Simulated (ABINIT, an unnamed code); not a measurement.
# Excitons of CaAlSiH (P3m1): kernels and approximations, part 3 of 3

Aim: the absorption spectrum of CaAlSiH (P3m1) with electron-hole interaction, and what each part of the kernel does.

ABINIT 10.8.3 and the unnamed code; PBEsol and many-body steps on it, plane waves. Known limits of the many-body steps: not at the basis limit; coarse k mesh; bindings not settled in the k mesh.

So far. Step 12 (Empty states on the mesh, 6×6×4 mesh, 25 bands): On this mesh the gap is 0.433 eV.

## Step 14: Window without empty bands

Level of this step: Bethe-Salpeter equation on PBEsol with a scissors shift, plane waves, norm-conserving pseudopotentials (ABINIT).

Contents of run.abi:

```
acell 3*1.0 Angstrom
rprim 
  4.143280229474 0.000000000031 0.000000000000
  -2.071640114764 3.588185933707 0.000000000000
  0.000000000000 0.000000000000 4.698226000000
ntypat 4
znucl 20 13 14 1
natom 4
typat 1 2 3 4
xred 
  0.000000000000 0.000000000000 0.999921000000
  0.666666666667 0.333333333333 0.457112000000
  0.333333333333 0.666666666667 0.565892000000
  0.666666666667 0.333333333333 0.083775000000
pp_dirpath "pseudos"
pseudos "Ca.upf, Al.upf, Si.upf, H.upf"
ecut 32
ngkpt 3 3 4
nshiftk 1
shiftk 0 0 0
kptopt 1
chksymbreak 0
istwfk *1
occopt 1
irdwfk 1
optdriver 99
bs_calctype 1
mbpt_sciss 0.598 eV
bs_loband 7
nband 9
bs_exchange_term 1
bs_coulomb_term 11
bs_coupling 0
bs_algorithm 1
bs_freq_mesh 0 5 0.05 eV
zcut 0.15 eV
ecuteps 3.6
ecutwfn 16
inclvkb 2
irdscr 1
indata_prefix "in"
outdata_prefix "out"
tmpdata_prefix "tmp"
```

Started as:

```sh
$ OMP_NUM_THREADS=1 mpirun -n 4 abinit run.abi > log
```

Numbers of over 12 decimals in the logs are rounded to 6 here.

The log of the run:

```text
.Version 10.8.3 of ABINIT. v10.8.2 released Aug 2026.

 Symmetries : space group P3 m 1 (#156); Bravais hP (primitive hexag.)
================================================================================
 Values of the parameters that define the memory need of the present run
     intxc =       0    ionmov =       0      iscf =       7    lmnmax =       6
     lnmax =       6     mgfft =      32  mpssoang =       3    mqgrid =    3001
     natom =       4  nloc_mem =       1    nspden =       1   nspinor =       1
    nsppol =       1      nsym =       6    n1xccc =    2501    ntypat =       4
    occopt =       1   xclevel =       2
-    mband =           9        mffmem =           1         mkmem =           3
       mpw =        1454          nfft =       28800          nkpt =          10
================================================================================
  Rough estimation (10% accuracy) of disk space for files :
================================================================================

--------------------------------------------------------------------------------
------------- Echo of variables that govern the present computation ------------
--------------------------------------------------------------------------------
 -outvars: echo values of preprocessed input variables --------
            acell      1.8897261259E+00  1.8897261259E+00  1.8897261259E+00 Bohr

     bs_algorithm           1
     bs_freq_mesh      0.00000000E+00  1.83746611E-01  1.83746611E-03 Hartree
        bs_loband           7
      chksymbreak           0
             ecut      1.60000000E+01 Hartree
          ecuteps      3.60000000E+00 Hartree
          ecutwfn      1.60000000E+01 Hartree
-          fftalg         312
           irdscr           1
[...]
- 14.00000   4.00000  180301                  znucl, zion, pspdat
12 -116133 2 -1 1510                          pspcod,pspxc,lmax,lloc,mmax
     nproj     2     2     2
  pspatm : epsatm=    7.86468660
         --- l  ekb(1:nproj) -->
[...]
2   -2.267219   -0.458043
 pspatm: atomic psp has been read  and splines computed

- H Generated using ONCVPSP code by D. R. Hamann
-  1.00000   1.00000  180301                  znucl, zion, pspdat
12 -116133 1 -1 1180                          pspcod,pspxc,lmax,lloc,mmax
     nproj     2     1     0
  pspatm : epsatm=    0.35585368
         --- l  ekb(1:nproj) -->
             0   -1.674911   -0.523609
             1   -0.494138
 pspatm: atomic psp has been read  and splines computed

   3.84599576E+02                                ecore*ucvol(ha*bohr**3)
--------------------------------------------------------------------------------

 ==== K-mesh for the wavefunctions ====
 Number of points in the irreducible wedge :    10
 Reduced coordinates and weights :

     1)     0.00000000E+00  0.00000000E+00  0.00000000E+00       0.02778
     2)     3.33333333E-01  0.00000000E+00  0.00000000E+00       0.16667
     3)     3.33333333E-01  3.33333333E-01  0.00000000E+00       0.05556
[...]
Together with  6 symmetry operations and time-reversal symmetry
 yields    36 points in the full Brillouin Zone.

 ==== Q-mesh for the screening function ====
 Number of points in the irreducible wedge :    10
 Reduced coordinates and weights :

[...]
9)     3.33333333E-01  0.00000000E+00  5.00000000E-01       0.16667
    10)     3.33333333E-01  3.33333333E-01  5.00000000E-01       0.05556

 Together with  6 symmetry operations and time-reversal symmetry
 yields    36 points in the full Brillouin Zone.

--- !ERROR
message: |
    BSp%nbnds cannot be smaller than homo
    while BSp%nbnds = 9 and Dtset%nelect =    18.00

--- !ERROR
message: |
    BSp%nbnds cannot be smaller than homo
    while BSp%nbnds = 9 and Dtset%nelect =    18.00

--- from the log ---
BSp%nbnds cannot be smaller than homo
    while BSp%nbnds = 9 and Dtset%nelect =    18.00
```

The run stopped with an error.

The program's words: BSp%nbnds cannot be smaller than homo while BSp%nbnds = 9 and Dtset%nelect =    18.00

The fault put into this input: window without empty bands.

## Step 15: The runs together

```csv
run,mesh,transitions,broadening (eV),direct gap (eV),lowest state (eV),binding (eV),mesh cell's term (eV),tallest peak (eV),height
excitons,3×3×4,1152,0.15,1.963,1.853,0.110,0.141,2.70,87.5
triplet (no exchange term),3×3×4,648,0.15,1.963,1.838,0.124,0.141,-,-
beyond Tamm-Dancoff,3×3×4,648,0.15,1.963,1.850,0.113,0.141,2.70,83.4
model screening,3×3×4,1152,0.15,1.963,-,-,0.205,2.70,83.6
shifted k mesh (3×3×4),3×3×4,1152,0.15,1.935,-,-,0.205,3.10,32.7
"denser, shifted k mesh (6×6×4)",6×6×4,4608,0.15,1.884,-,-,0.129,3.05,33.7
```

## Step 16: Summary of results

```yaml
excitons: lowest state 1.853 eV (not settled in the k mesh)
triplet_no_exchange_term: lowest state 1.838 eV (not settled in the k mesh)
beyond_tamm_dancoff: lowest state 1.850 eV (not settled in the k mesh)
model_screening: tallest peak 2.7 eV
shifted_k_mesh_3x3x4: tallest peak 3.1 eV
denser_shifted_k_mesh_6x6x4: tallest peak 3.0 eV
```

**Reading.** On the 3×3×4 mesh the lowest exciton lies at 1.853 eV, 0.110 eV below the direct gap; one cell of the mesh carries a screened Coulomb term of 0.14 eV by a cubic estimate, rough for this lattice, so this binding is not shown settled. The rigid shift leaves the direct gap −0.29 eV from the G0W0 value, so all exciton energies with it are off by about as much; bindings are little touched. Triplet (no exchange term), against «excitons (3×3×4)»: the lowest state moves by −0.014 eV (keys changed: bs_loband, nband, bs_exchange_term and bs_freq_mesh). Triplets are dark. Beyond Tamm-Dancoff, against «excitons (3×3×4)»: the lowest state stays within 0.01 eV (keys changed: bs_loband, nband, bs_coupling and bs_freq_mesh). Model screening, against «excitons (3×3×4)»: the tallest peak stays (keys changed: bs_coulomb_term, bs_algorithm, irdscr, mdf_epsinf, irdden, bs_haydock_niter and bs_haydock_tol). Shifted k mesh (3×3×4), against «model screening (3×3×4)»: the tallest peak goes from 2.70 eV to 3.10 eV (keys changed: shiftk, kptopt and ecuteps). Denser, shifted k mesh (6×6×4), against «shifted k mesh (3×3×4)»: the tallest peak goes from 3.10 eV to 3.05 eV (keys changed: ngkpt). For «beyond Tamm-Dancoff» the program prints the energy to 0.01 eV alone, so further digits and smaller shifts mean nothing. A rigid shift treats all transitions alike. In the G0W0 table the openings from the upper filled bands to the empty bands at the same k run from +0.59 to +1.00 eV (median +0.73), where the shift is +0.60 eV, so peaks stand off by such differences. Lines within a few meV of each other can be one level split by numerical noise, or distinct levels. Screening is static and electronic alone, and only transitions inside the band window count. The 3×3×4 mesh is coarse for this cell, which bears on the long-range parts of exchange and screening.

[Paths, hosts, dates, memory and timing lines, banners, echoed tables and standing remarks are left out of the program output.]

[Logs are printed without paths, hosts, clocks, repeated set-up lines and the standing remarks that a program may print on its own settings, such as how far it seeks lower states.]

[Runs of the session that timed out or met a known fault of the program may be left out.]

[Hosts, paths, dates, database ids (printed as entryN), source tags and the programs' standing remarks are cut or masked in the printed files.]

[G0W0 gaps are taken among the corrected bands and points alone; a level outside them can change the order at an edge.]

[Where the unnamed code stands beside ABINIT at settings called matched, ABINIT's density can come from a denser mesh and the files from another edition; pairs whose starting gaps differed by over 0.03 eV were left out, so agreement reads better than it is.]
